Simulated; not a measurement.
# V_Al in AlN (F-43m), charge −2, part 2 of 2

Aim: the structure, spin and electronic states of V_Al in AlN (F-43m) with charge −2. The model is a cell of 54 host atoms with 1 Al taken out.

Plane-wave PAW DFT, r2SCAN; relaxation and single points of a defect supercell at fixed charge in a uniform background.

So far: The starting structure; Relaxation, r2SCAN.

**3. Levels and charges at this geometry**

Level of this step: plane-wave PAW DFT, r2SCAN; single point of a charged defect supercell on the structure relaxed with r2SCAN; PAW set soft_1.

The relaxed structure is kept and the sampling changed to a 2×2×2 shifted mesh. This run also reports how far each state near the gap is spread, and the spin density at the nuclei.

The sampling is now a 2×2×2 shifted mesh.

qm2_M3.point/input.yaml reads:

```yaml
crystal:
  checkpoint: "../qm2_M3.relax.run"
  host: checkpoint
total_charge: -2
basis:
  ecutwfc: 500
  xc_grid: 2
hamiltonian:
  xc: r2scan
  pseudopotentials: { kind: paw, paw: { folder: soft_1 } }
kpoints:
  mp_grid: { grid: [2, 2, 2], shift: [0.5, 0.5, 0.5] }
magnetization:
  spin_polarized: true
  initial_magnetization: 3
  spin_locking: { lock_magnetization: hard }
scf:
  occupations: { method: fermi_dirac, width: 0.01 }
  max_iter: 80
output:
  forces: true
  eigenvalues: true
  charged_corrections:
    epsilon: 4.64
    static_epsilon: 8.51
    defect_position: [0.333333, 0.666667, 0.666667]
  eigenstates: { localisation: true }
  populations: true
  efg: {}
checkpoint:
  read: "../qm2_M3.relax.run"
  write: "../qm2_M3.point.run"
  compress: false
  write_wavefunctions: false
  write_every: 100000
```

Command:

```bash
dft run input.yaml --threads 8 --pin off --max-ram 15073MiB --backend cpu --events-out ev --progress --plain --runs-dir out
```

Numbers of over 12 decimals in the logs are rounded to 6 here.

The log of the run:

```text
[...]
crystal.checkpoint: the structure is that of <dir>, a `relax` run, at its step 9: its result, under r2scan at a charge of -2 e; 53 atoms read, 0 with a starting moment; crystal.structure_sha256 for this input is
[...]
Crystal: 53 atoms, lattice volume = 588.824 Å³
Basis set: ecut = 500 eV, 15065 PW (Γ), exchange–correlation on 144×144×144 points (8 copies of the dense FFT grid, shifted against one another)
Bands: 162, of which v1, the nominal top of the filled ones, is band 108 counted from 1 (107 counted from 0)
Symmetry: 1 space group operations
[...]
k-points: 4 of 8 (time reversal used)
[...]
Stability of the state it starts from, as read at its close in the collinear treatment: not read, because the mixer in use, unlike msr1, does not test its closes by its own steps (another_mixer); its run was given moments
Starting moments: Σ|m| = 3 μB on 53 of 53 sites; this step starts from the density that it was given
[...]
SCF iter  13: F=-24499.807898 eV  HF=-24499.807898 eV  |F-HF|=1.30e-8  |Δ(HF+E_count)|=   4.53e-8  Δρ=1.82e-6 (↑1.71e-6 ↓1.82e-6)  dr2=5.49e-8  dr2_τ=5.24e-10  dr2_m=8.82e-10  M=3.000 μB ∫|m|=3.223 μB  ethr=4.65e-11  ⟨swp⟩=16.2  Hψ=6625  notcnv=0
SCF 1 converged in 13 iterations: F = -24499.807898 eV  dr2 = 5.49e-8
[...]
this state was not tested for a lower state beside it, because the mixer in use, unlike msr1, does not test its closes by its own steps (another_mixer; see scf.mixing.algorithm and scf.lower_state_search)
SCF converged after 13 iterations
Magnetization: 3.0000 μB (109.0000 up, 106.0000 down)
Absolute magnetization: 3.2285 μB (∫|ρ↑−ρ↓|, with the PAW one-centre terms)
[...]
Per-site moments (μB) at R_I (Å): [(0.00228198, 0.777588), (0.00101604, 0.790361), (0.00216131, 0.781203), [... 50 left out ...]
Free energy (F): -24499.807898 eV
[...]
Internal energy: -24499.807898 eV  (E = F + TS)
E sigma→0 (E₀):  -24499.807898 eV
Fermi energy:    8.613753 (↑ 10.146350, ↓ 7.406043) eV
[...]
--- Forces (eV/Å), atoms counted from 1 ---
  atom   1  Al     0.10644861     0.04240071    -0.03020204
  atom   2  N     -0.06350409    -0.04875405    -0.03327515
  [... 15 atoms left out ...]
  atom  18  N     -0.05974163     0.03407397     0.04666531
  [... 2 atoms left out ...]
  atom  21  Al    -0.27157082     0.11517535    -0.02352092
  [... 1 atom left out ...]
  atom  23  Al     0.15151084    -0.33138884     0.25490285
  [... 6 atoms left out ...]
  atom  30  N      0.03260748    -0.06006234     0.04657712
  atom  31  Al     0.25057618     0.24995372    -0.32188450
  [... 1 atom left out ...]
  atom  33  Al     0.21472214     0.21666102     0.15779771
  atom  34  N      0.09879319     0.09787266    -0.05923302
  atom  35  N     -0.15320152    -0.15299194    -0.12109457
  [... 14 atoms left out ...]
  atom  50  Al     0.11324418    -0.27254130    -0.02677874
  [... 1 atom left out ...]
  atom  52  Al    -0.33138320     0.15050668     0.25590310
  [... 1 atom left out ...]
  max |Σ_I F_I| component: 4.00e-3 eV/Å
--- PAW observables at the nuclei: V_zz in 10²¹ V/m², potentials from the cell's mean, atoms counted from 1 ---
  [... 34 lines on atoms farther from the defect left out ...]
  atom  18  N  V_zz =    +7.264824   η = 0.0646   by run symmetry: allowed
            electrostatic potential = -515.226727 V   contact ρ = 1413.674350 e/Å³   contact ρ_s (e/Å³): all electrons +0.738811, valence +1.474002
  [... 4 lines on atoms farther from the defect left out ...]
  atom  21  Al V_zz =    -1.828109   η = 0.3424   by run symmetry: allowed
[...]
atom  23  Al V_zz =    -2.376108   η = 0.1592   by run symmetry: allowed
[...]
atom  30  N  V_zz =    +7.264202   η = 0.0648   by run symmetry: allowed
[...]
atom  31  Al V_zz =    -2.394237   η = 0.2391   by run symmetry: allowed
[...]
atom  33  Al V_zz =    -1.641142   η = 0.3545   by run symmetry: allowed
[...]
atom  34  N  V_zz =    +1.281098   η = 0.1251   by run symmetry: allowed
[...]
atom  35  N  V_zz =    +0.635615   η = 0.0004   by run symmetry: allowed
[...]
atom  50  Al V_zz =    -1.826497   η = 0.3417   by run symmetry: allowed
[...]
atom  52  Al V_zz =    -2.377107   η = 0.1595   by run symmetry: allowed
[...]
--- Charged-cell corrections in eV (Makov–Payne, q = -2.000 e, ε = 4.640 of the electrons, 8.510 with the ions) ---
[...]
E_corr1          = +2.138824  (monopole, q²α_M/2εL)
  F Makov-Payne    = n/a  (the rows are of the electrons' constant alone; dft place-levels tells what screens the charge)
[...]
--- Band table (eV; the first three rows and the last of 8) ---
[...]
[... further k-points left out ...]
--- Löwdin populations: 53 sites ---
  site symbol       q [e]    m [muB]
     0     Al      1.9290     0.0168
     1      N      6.0460     0.0019
  [... 15 atoms left out ...]
    17      N      5.8044     0.7347
  [... 2 atoms left out ...]
    20     Al      1.9285     0.0022
  [... 1 atom left out ...]
    22     Al      1.9252     0.0057
  [... 6 atoms left out ...]
    29      N      5.8044     0.7347
    30     Al      1.9266    -0.0023
  [... 1 atom left out ...]
    32     Al      1.9237    -0.0048
    33      N      6.0114     0.2629
    34      N      6.0487     0.1842
  [... 14 atoms left out ...]
    49     Al      1.9285     0.0022
  [... 1 atom left out ...]
    51     Al      1.9252     0.0057
  [... 1 atom left out ...]
  spilling = 0.008742 (of n_electrons = 215.000000)
```

Wall time 80 s (8 threads of AMD EPYC 7R43, shared host); peak memory 4.6 GiB.

Under r2SCAN at a 2×2×2 shifted mesh the largest force component on this structure is 0.33 eV/Å, so it isn't at rest in these settings.

From eigenstates.tsv, first k-point; energies on the run's zero. The participation number counts the atoms that a state is spread over, of 53; bands count from 0.

```
spin  band  energy (eV)  occupation  participation  largest share on  share
down   100        5.651        1.00           25.3               N35   0.10
down   101        5.731        1.00           14.4               N34   0.14
down   102        5.767        1.00           28.0               N35   0.09
down   103        5.779        1.00           27.9               N35   0.08
down   104        6.036        1.00            6.9               N35   0.26
down   105        7.244        1.00            4.1               N35   0.44
down   106        7.860        0.00            5.2               N34   0.31
down   107        8.155        0.00            3.6               N18   0.37
down   108       10.833        0.00           40.8               Al5   0.05
down   109       10.978        0.00           47.4              Al38   0.03
down   110       11.096        0.00           47.4               Al7   0.03
  up   103        5.657        1.00           26.9               N35   0.08
  up   104        5.692        1.00           26.1               N35   0.10
  up   105        6.007        1.00            8.2               N18   0.21
  up   106        6.412        1.00            4.4               N35   0.45
  up   107        6.777        1.00            3.4               N34   0.50
  up   108        9.618        1.00           15.6               Al5   0.11
  up   109       10.880        0.00           49.0               N12   0.03
  up   110       11.013        0.00           47.0               Al7   0.03
  up   111       11.081        0.00           46.9              Al38   0.03
  up   112       11.481        0.00           45.3              Al38   0.05
  up   113       11.761        0.00           41.8              Al40   0.04
```

Under r2SCAN at the first k-point of a 2×2×2 shifted mesh, the highest filled state is spin up, spread over 16 of 53 atoms, and the lowest empty one, 1.76 eV below it, is spin down, spread over 5 of 53 atoms.

Valence electrons by atom (Löwdin), nearest atoms first, with the excess over far atoms of the same element, which can also hold differences between inequivalent host sites (the log counts sites from 0):

| atom | distance from the centre (Å) | electrons | excess |
| --- | --- | --- | --- |
| N35 | 2.12 | 6.049 | 0.003 |
| N34 | 2.14 | 6.011 | -0.034 |
| N30 | 2.22 | 5.804 | -0.241 |
| N18 | 2.23 | 5.804 | -0.241 |
| Al52 | 3.09 | 1.925 | -0.011 |
| Al23 | 3.09 | 1.925 | -0.011 |
| Al31 | 3.10 | 1.927 | -0.010 |
| Al50 | 3.11 | 1.928 | -0.008 |

The largest moments in the atoms' spheres: N18 0.50, N30 0.50, N34 0.18, N35 0.13, N41 0.09, N20 0.05 μB.

Contact couplings A = (2/3) μ0 ge μB gN μN ρs / (2S h), for each element's most abundant magnetic isotope:

```
atom  isotope  distance from the centre (Å)  contact spin density (e/Å³)  A (MHz)
 N18      14N                          2.23                        0.739     11.8
 N30      14N                          2.22                        0.738     11.8
Al25     27Al                          3.14                       -0.167     -9.6
Al13     27Al                          3.15                       -0.167     -9.6
 N41      14N                          4.85                        0.598      9.5
Al17     27Al                          3.16                       -0.156     -9.0
Al29     27Al                          3.16                       -0.156     -9.0
 N47      14N                          3.67                        0.422      6.7
  N6      14N                          3.68                        0.422      6.7
 N10      14N                          5.72                        0.416      6.6
```

From the caveats of place-levels on the r2SCAN run of this state at a 2×2×2 shifted mesh, each cut to its opening words:

- charge −2 (3 μB): it parts from the run at its places by a charge that spreads by about 2.4 Å along one vector (1.3 Å or more is wide), by its potential at epsilon 4.64, taken [...]
- charge −2 (3 μB): its alignment with the host at atomic sites is doubtful: the mean over the far sites moves by +0.1433 eV from their farther parts to their nearer, more than [...]
- charge −2 (3 μB): the host's ions (past the first shell or, of a walk that freed a part, those that it held) aren't shown at rest: they stand up to 0.150 Å off their sites, 0.17 [...]
- charge −2 (3 μB): its displacements don't fall off away from the defect: farther atoms stand 0.022 Å off the host's places
- charge −2 (3 μB): its moments are held at its close (magnetization.spin_locking), by a field of 1.046 eV a Bohr magneton, and its energy and levels are of the state that this [...]
- charge −2 (3 μB): flagged: stability check not made

**4. Outcome**

* charge: −2
* total moment: 3.00 μB, locked in the input
* energy over the lowest state of this charge, uncorrected: 2.96 eV
* energy gained in the first finished relaxation of this state as set up: 2.78 eV, from the randomly displaced start
* largest displacement from the ideal sites: 0.31 Å
* atoms nearest to the centre: N 2.12, N 2.14, N 2.22, N 2.23, Al 3.09, Al 3.09, Al 3.10, Al 3.11, Al 3.11, Al 3.14, Al 3.14, Al 3.15 Å
* correction by place-levels, image charge and alignment (r2SCAN): 1.68 eV
* highest filled state at the first k-point: spin up, spread over 16 of 53 atoms
* lowest empty state at the first k-point: 1.76 eV below it, spin down, spread over 5 of 53 atoms

At charge −2 the cell relaxes by 2.78 eV from its start (a figure that depends in part on that start) in its first finished relaxation; after the last one (r2SCAN) atoms stand up to 0.31 Å from the ideal sites; at the first k-point the highest filled state is spread over 16 of 53 atoms and the lowest empty one lies 1.76 eV below it. place-levels (r2SCAN) holds charge −2 at 1 μB (lowest) and 3 μB (2.88 eV over the lowest), and puts (−1/−2) at 2.38 eV and (−2/−3) at 2.93 eV above the valence top, with a gap of 3.88 eV. Another run of this charge, with another spin or start, lies 2.96 eV lower under r2SCAN at a 2×2×2 shifted mesh, so this is not the ground state. The energy fell by 2.782 eV from the randomly displaced start; against the sites as typed, N30 ends farthest off, by 0.31 Å, once the mean shift is taken out. What this leaves open: r2SCAN makes the gap too small and tends to spread out bound carriers; force components of up to 0.33 eV/Å remain in a run at the final settings.

[Logs are printed without paths, hosts, clocks, repeated set-up lines and the standing remarks that a program may print on its own settings, such as how far it seeks lower states.]

[Hosts, paths, dates, database ids (printed as entryN), source tags and the programs' standing remarks are cut or masked in the printed files.]

[A defect's name tells the site on which it was built; relaxed atoms can leave that site.]

[For some hosts the program warned that the k-mesh of the response run may be too coarse for force constants and the static dielectric constant; such warnings are not shown here.]
